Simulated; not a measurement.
# How the geometry moves the gap of ZrO2 (P2_1/c), part 2 of 2

Aim: gaps of ZrO2 (P2_1/c) at the database cell and after a full relaxation.

r2SCAN, HSE06 and G0W0, plane waves, PAW. Known limits of the many-body steps: not at the basis limit; no spin-orbit coupling.

So far. Step 2 (r2SCAN bands at the given cell): The gap is indirect, with the least direct gap 0.07 eV higher. Step 4 (r2SCAN at the relaxed cell): The gap is indirect, with the least direct gap 0.07 eV higher.

**5. HSE06 at the relaxed cell**

HSE06 mixes in a quarter of exact exchange at short range. Exchange couples all pairs of k points, which makes a full band path dear, so levels are read on the mesh and at chosen points.

This step: DFT, HSE06, plane waves, PAW.

input.yaml

```yaml
crystal:
  lattice:
    - [5.1543377658, 0.0, -0.0111624966]
    - [0.0, 5.2256877603, 0.0]
    - [-0.8600833949, 0.0, 5.2616524649]
  atoms:
    - { symbol: Zr, position: [0.2761453907, 0.0421209668, 0.2097595907] }
    - { symbol: Zr, position: [0.7238546093, 0.5421209668, 0.2902404093] }
    - { symbol: Zr, position: [0.7238546093, 0.9578790332, 0.7902404093] }
    - { symbol: Zr, position: [0.2761453907, 0.4578790332, 0.7097595907] }
    - { symbol: O, position: [0.449683197, 0.7572625278, 0.4778114586] }
    - { symbol: O, position: [0.550316803, 0.2572625278, 0.0221885414] }
    - { symbol: O, position: [0.550316803, 0.2427374722, 0.5221885414] }
    - { symbol: O, position: [0.449683197, 0.7427374722, 0.9778114586] }
    - { symbol: O, position: [0.0687822762, 0.3327405563, 0.3447566787] }
    - { symbol: O, position: [0.9312177238, 0.8327405563, 0.1552433213] }
    - { symbol: O, position: [0.9312177238, 0.6672594437, 0.6552433213] }
    - { symbol: O, position: [0.0687822762, 0.1672594437, 0.8447566787] }
kpoints:
  mp_grid: { grid: [4, 4, 4] }
  band_path:
    path:
      - [0.0, 0.0, 0.0]
      - [0.0, 0.5, 0.0]
      - [0.0, 0.5, 0.5]
      - [0.0, 0.0, 0.5]
      - [-0.5, 0.0, 0.5]
      - [-0.5, 0.5, 0.5]
      - [-0.5, 0.5, 0.0]
      - [-0.5, 0.0, 0.0]
    npoints: 1
hamiltonian:
  xc: hse06
scf:
  occupations: { method: fixed }
  n_extra_bands: 8
output:
  eigenvalues: true
  write_density: true
  write_potential: true
  elf: true
  volumetric_format: npy
```

Launch:

```console
$ dft run input.yaml --threads 3 --pin off --max-ram 92160MiB --backend cuda --events-out ev --progress --plain --runs-dir out --devices 1 --max-vram 13GiB
```

Numbers of over 12 decimals in the logs are rounded to 6 here.

Output:

```text
[...]
GPUs: using 1 of 1 available (devices: 1).
[...]
davidson cushion auto → on  (no smearing: the cushion is to keep the highest requested band from converging to the state above it; pin scf.eigensolver.cushion to override)
[...]
GPU FFT provider: cuFFT
GPU libraries: cuBLAS 13.8.2, cuFFT 12.4.0, cuSOLVER 12.3.4
Crystal: 12 atoms, lattice volume = 141.672 Å³
Basis set: ecut = 420 eV, 2769 PW (Γ)
[...]
Fermi energy:    9.378856 eV
[...]
--- Band table (eV; the first three rows and the last of 30) ---
  k-point 0: bands = [... 44 lower, 8.7455, 8.8268, 9.1592, 9.3789, 14.9887, 15.3949, 15.6716, 16.0134, ... 4 higher]
  k-point 1: bands = [... 44 lower, 8.6795, 8.7633, 8.9858, 9.1371, 15.0649, 15.4196, 15.4207, 15.8756, ... 4 higher]
  k-point 2: bands = [... 44 lower, 8.5550, 8.5550, 8.8860, 8.8860, 15.2342, 15.2342, 15.5620, 15.5620, ... 4 higher]
  k-point 29: bands = [... 44 lower, 8.3064, 8.3064, 8.6417, 8.6417, 15.0750, 15.0750, 15.6387, 15.6387, ... 4 higher]
[key lines of the parts left out:]
Free energy (F): -21304.726620 eV
```

The job ended after 79 s (1 × NVIDIA H100 80GB HBM3 (shared by 6 runs) with 3 threads of AMD EPYC 7R13 (Zen 3), shared host; peak memory 1.8 GiB).

This step gave:

* gap: 5.206 eV
* valence top at: Γ
* conduction bottom at: Y_2
* least direct gap: 5.284 eV

The gap stands +1.05 eV against r2SCAN.

**6. G0W0 at the relaxed cell**

G0W0 replaces the xc potential by the self-energy, built once from these orbitals. Only a window of levels is corrected, while the sums run over the empty bands that the input names.

This step: G0W0 on r2SCAN, plane waves, PAW.

Changes to input.yaml since step 5:

```diff
@@ -20,23 +20,11 @@
   mp_grid: { grid: [4, 4, 4] }
-  band_path:
-    path:
-      - [0.0, 0.0, 0.0]
-      - [0.0, 0.5, 0.0]
-      - [0.0, 0.5, 0.5]
-      - [0.0, 0.0, 0.5]
-      - [-0.5, 0.0, 0.5]
-      - [-0.5, 0.5, 0.5]
-      - [-0.5, 0.5, 0.0]
-      - [-0.5, 0.0, 0.0]
-    npoints: 1
 hamiltonian:
-  xc: hse06
+  xc: r2scan
 scf:
   occupations: { method: fixed }
-  n_extra_bands: 8
-output:
-  eigenvalues: true
-  write_density: true
-  write_potential: true
-  elf: true
-  volumetric_format: npy
+gw:
+  n_empty_bands: 361
+  ecut_chi: 108
+  qp_bands: [v4, c4]
+  qp_kpoints: band_edges
+  screening: { model: contour_deformation }
```

Output:

```text
GPUs: using 1 of 1 available (devices: 1).
[...]
GPU FFT provider: cuFFT
GPU libraries: cuBLAS 13.8.2, cuFFT 12.4.0, cuSOLVER 12.3.4
Crystal: 12 atoms, lattice volume = 141.672 Å³
Basis set: ecut = 500 eV, 3633 PW (Γ), exchange–correlation on 160×160×160 points (64 copies of the dense FFT grid, shifted against one another)
Bands: 60, of which v1, the nominal top of the filled ones, is band 48 counted from 1 (47 counted from 0)
[...]
0    52     15.5296   -11.2118    -5.3822   -17.6411  0.7983    16.5897    16.5766  root
[...]
29    49     14.6767   -10.9711    -4.8039   -16.7207  0.8093    15.6312    15.6225  root
    29    50     14.6767   -10.9711    -4.8039   -16.7207  0.8093    15.6312    15.6225  root
    29    51     15.2188   -10.9246    -5.0770   -16.9803  0.8074    16.2075    16.1975  root
    29    52     15.2188   -10.9246    -5.0770   -16.9803  0.8074    16.2075    16.1975  root
[key lines of the parts left out:]
SCF converged after 8 iterations
Free energy (F): -21352.911405 eV
Fermi energy:    10.073532 eV
```

Wall time 2.1 min (1 × NVIDIA H100 80GB HBM3 (shared by 6 runs) with 3 threads); peak memory 2.6 GiB; 3.7 min of CPU time.

Numbers from this step:

```yaml
bands_summed: 409
rpa_eps_infinity_on_this_mesh_eigenvalues: 4.304, 4.682, 4.692
plane_waves_in_the_screening_matrix: 367
g0w0_gap_on_the_mesh: 5.242 eV
k_of_the_valence_top: 0, 0, 0
k_of_the_conduction_bottom: -0.5, 0, 0
starting_gap_on_the_mesh: 4.154 eV
least_direct_g0w0_gap_on_the_computed_points: 5.327 eV
```

The gap on the mesh goes from 4.15 eV to 5.24 eV, a correction of +1.09 eV. Between the two edge states, bare exchange in place of the xc potential would open the gap by 10.39 eV, and correlation takes back 9.30 eV.

**7. G0W0 at the given cell**

input.yaml

```yaml
crystal:
  lattice:
    - [5.1487, 0.0, 0.0]
    - [0.0, 5.2023, 0.0]
    - [-0.8477618041, 0.0, 5.2551587544]
  atoms:
    - { symbol: Zr, position: [0.2762, 0.0397, 0.209] }
    - { symbol: Zr, position: [0.7238, 0.5397, 0.291] }
    - { symbol: Zr, position: [0.7238, 0.9603, 0.791] }
    - { symbol: Zr, position: [0.2762, 0.4603, 0.709] }
    - { symbol: O, position: [0.449, 0.7559, 0.4792] }
    - { symbol: O, position: [0.551, 0.2559, 0.0208] }
    - { symbol: O, position: [0.551, 0.2441, 0.5208] }
    - { symbol: O, position: [0.449, 0.7441, 0.9792] }
    - { symbol: O, position: [0.0694, 0.3315, 0.3463] }
    - { symbol: O, position: [0.9306, 0.8315, 0.1537] }
    - { symbol: O, position: [0.9306, 0.6685, 0.6537] }
    - { symbol: O, position: [0.0694, 0.1685, 0.8463] }
kpoints:
  mp_grid: { grid: [4, 4, 4] }
hamiltonian:
  xc: r2scan
scf:
  occupations: { method: fixed }
gw:
  n_empty_bands: 358
  ecut_chi: 108
  qp_bands: [v4, c4]
  qp_kpoints: band_edges
  screening: { model: contour_deformation }
```

Output:

```text
GPUs: using 1 of 1 available (devices: 1).
[...]
GPU FFT provider: cuFFT
GPU libraries: cuBLAS 13.8.2, cuFFT 12.4.0, cuSOLVER 12.3.4
Crystal: 12 atoms, lattice volume = 140.760 Å³
Basis set: ecut = 500 eV, 3617 PW (Γ), exchange–correlation on 160×160×160 points (64 copies of the dense FFT grid, shifted against one another)
Bands: 60, of which v1, the nominal top of the filled ones, is band 48 counted from 1 (47 counted from 0)
[...]
0    52     15.6362   -11.2288    -5.3620   -17.6393  0.7992    16.6977    16.6847  root
[...]
29    49     14.7822   -10.9676    -4.8009   -16.7138  0.8102    15.7361    15.7275  root
    29    50     14.7822   -10.9676    -4.8009   -16.7138  0.8102    15.7361    15.7275  root
    29    51     15.3296   -10.9300    -5.0761   -16.9872  0.8082    16.3207    16.3107  root
    29    52     15.3296   -10.9300    -5.0761   -16.9872  0.8082    16.3207    16.3107  root
[key lines of the parts left out:]
SCF converged after 8 iterations
Free energy (F): -21352.900710 eV
Fermi energy:    10.196350 eV
```

Elapsed: 63 s, on 1 × NVIDIA H100 80GB HBM3 (shared by 6 runs) with 3 threads; peak memory 2.6 GiB.

This step gave:

```yaml
bands_summed: 406
rpa_eps_infinity_on_this_mesh_eigenvalues: 4.323, 4.685, 4.698
plane_waves_in_the_screening_matrix: 363
g0w0_gap_on_the_mesh: 5.255 eV
k_of_the_valence_top: 0, 0, 0
k_of_the_conduction_bottom: -0.5, 0, 0
starting_gap_on_the_mesh: 4.165 eV
least_direct_g0w0_gap_on_the_computed_points: 5.337 eV
```

The gap on the mesh goes from 4.17 eV to 5.26 eV, a correction of +1.09 eV. Between the two edge states, bare exchange in place of the xc potential would open the gap by 10.40 eV, and correlation takes back 9.31 eV.

**8. Together**

G0W0 rows are gaps on the mesh, lowered by the amount that the mesh misses the start's edges, a rough step that assumes the same correction there.

```
      level  given cell (eV)  relaxed cell (eV)  change (eV)
     r2SCAN             4.17               4.15        −0.01
      HSE06                -               5.21            -
G0W0@r2SCAN             5.26               5.24        −0.01
```

**9. What came out**

* volume change: +0.6 %
* r2SCAN, given cell: 4.17 eV
* r2SCAN, relaxed cell: 4.15 eV
* HSE06, relaxed cell: 5.21 eV
* G0W0@r2SCAN, relaxed cell: 5.24 eV
* G0W0@r2SCAN, given cell: 5.26 eV
* known limits: not at the basis limit; no spin-orbit coupling

What this shows: Relaxation changes the volume by +0.6 % and the gap by −0.01 eV (r2SCAN) and −0.01 eV (G0W0@r2SCAN). Bands and cutoff are finite, so the gap is not at the basis limit. The miss can reach some tenths of an eV and take either sign; the mesh is an error of its own. The many-body steps are scalar-relativistic: spin-orbit coupling is not in them.

[Paths, hosts, dates, memory and timing lines, banners, echoed tables and standing remarks are left out of the program output.]

[Logs are printed without paths, hosts, clocks, repeated set-up lines and the standing remarks that a program may print on its own settings, such as how far it seeks lower states.]

[Runs of the session that timed out or met a known fault of the program may be left out.]

[Cells called generated may have been cut or substituted from an entry of the Crystallography Open Database or the Materials Project.]

[Hosts, paths, dates, database ids (printed as entryN), source tags and the programs' standing remarks are cut or masked in the printed files.]
